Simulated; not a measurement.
Entries from a set of simulations; values are calculated unless marked as measured.

**Quasi-harmonic thermodynamics of TiC (Fm-3m)**

Symmetry: Fm-3m, No. 225, cubic system. The conventional cell has a = 4.261 Å, b = 4.261 Å, c = 4.261 Å, α = 90.00°, β = 90.00°, γ = 90.00°. Ti has 6 C at 2.13 Å nearest. Nearest to C lie 6 Ti at 2.13 Å. Farther neighbours are not listed.

```xyz
2
Lattice="0.0000 2.1304 2.1304 2.1304 0.0000 2.1304 2.1304 2.1304 0.0000" Properties=species:S:1:pos:R:3 pbc="T T T"
Ti    0.0000    0.0000    0.0000
C     2.1304    2.1304    2.1304
```

| Item | Value |
| --- | --- |
| method | DFT LDA, scalar-relativistic, plane waves, PAW |
| program | unnamed code |
| settings of one run | cutoff 487.2 eV, 16×16×16 k-mesh, Methfessel-Paxton occupations, smearing width 0.2 eV, highest temperature 1200 K, menu sort level, 2×2×2 q-mesh |
| cost | 5 runs, 2.3 min in all on 8 threads of Arm Neoverse V1, shared host (the runs of this entry) |
| notes | The database entry behind the starting cell differs from later determinations by our own check (0.1 to 0.3 % short, probably kX units). The program’s warnings: thermal expansion settings. C_P at room temperature is 68 % of the classical 3R an atom, so the stiffest modes are still partly frozen out. In this metal the study includes the electrons’ free energy, which adds a term that grows with temperature, so the heat capacities need not level off at 3R. |
| settings of these figures | LDA, 487.2 eV, k 16×16×16, q 2×2×2 |
| volume expansion coefficient at 298 K | 16.81 1e-6/K |
| C_P at 298 K | 17.05 J/mol-atom/K |
| entropy at 298 K | 11.85 J/mol-atom/K |
| isothermal bulk modulus at 298 K | 271.6 GPa |
| Grüneisen parameter at 298 K | 1.587 |
| volume at 298 K | 9.765 Å³/atom |
| principal linear expansion coefficients at 298 K | 5.604, 5.604, 5.604 1e-6/K |

Near room temperature TiC expands by 16.8 × 10⁻⁶/K in volume by LDA, with C_P = 17.1 J/(mol K) per mole of atoms and B_T = 272 GPa. The q-mesh is coarse, and the expansion can converge slowly with it.

[Logs are printed without paths, hosts, clocks, repeated set-up lines and the standing remarks that a program may print on its own settings, such as how far it seeks lower states.]

[Hosts, paths, dates, database ids (printed as entryN), source tags and the programs' standing remarks are cut or masked in the printed files.]

[A step with changed settings may run another functional than the one named; its input shows which.]
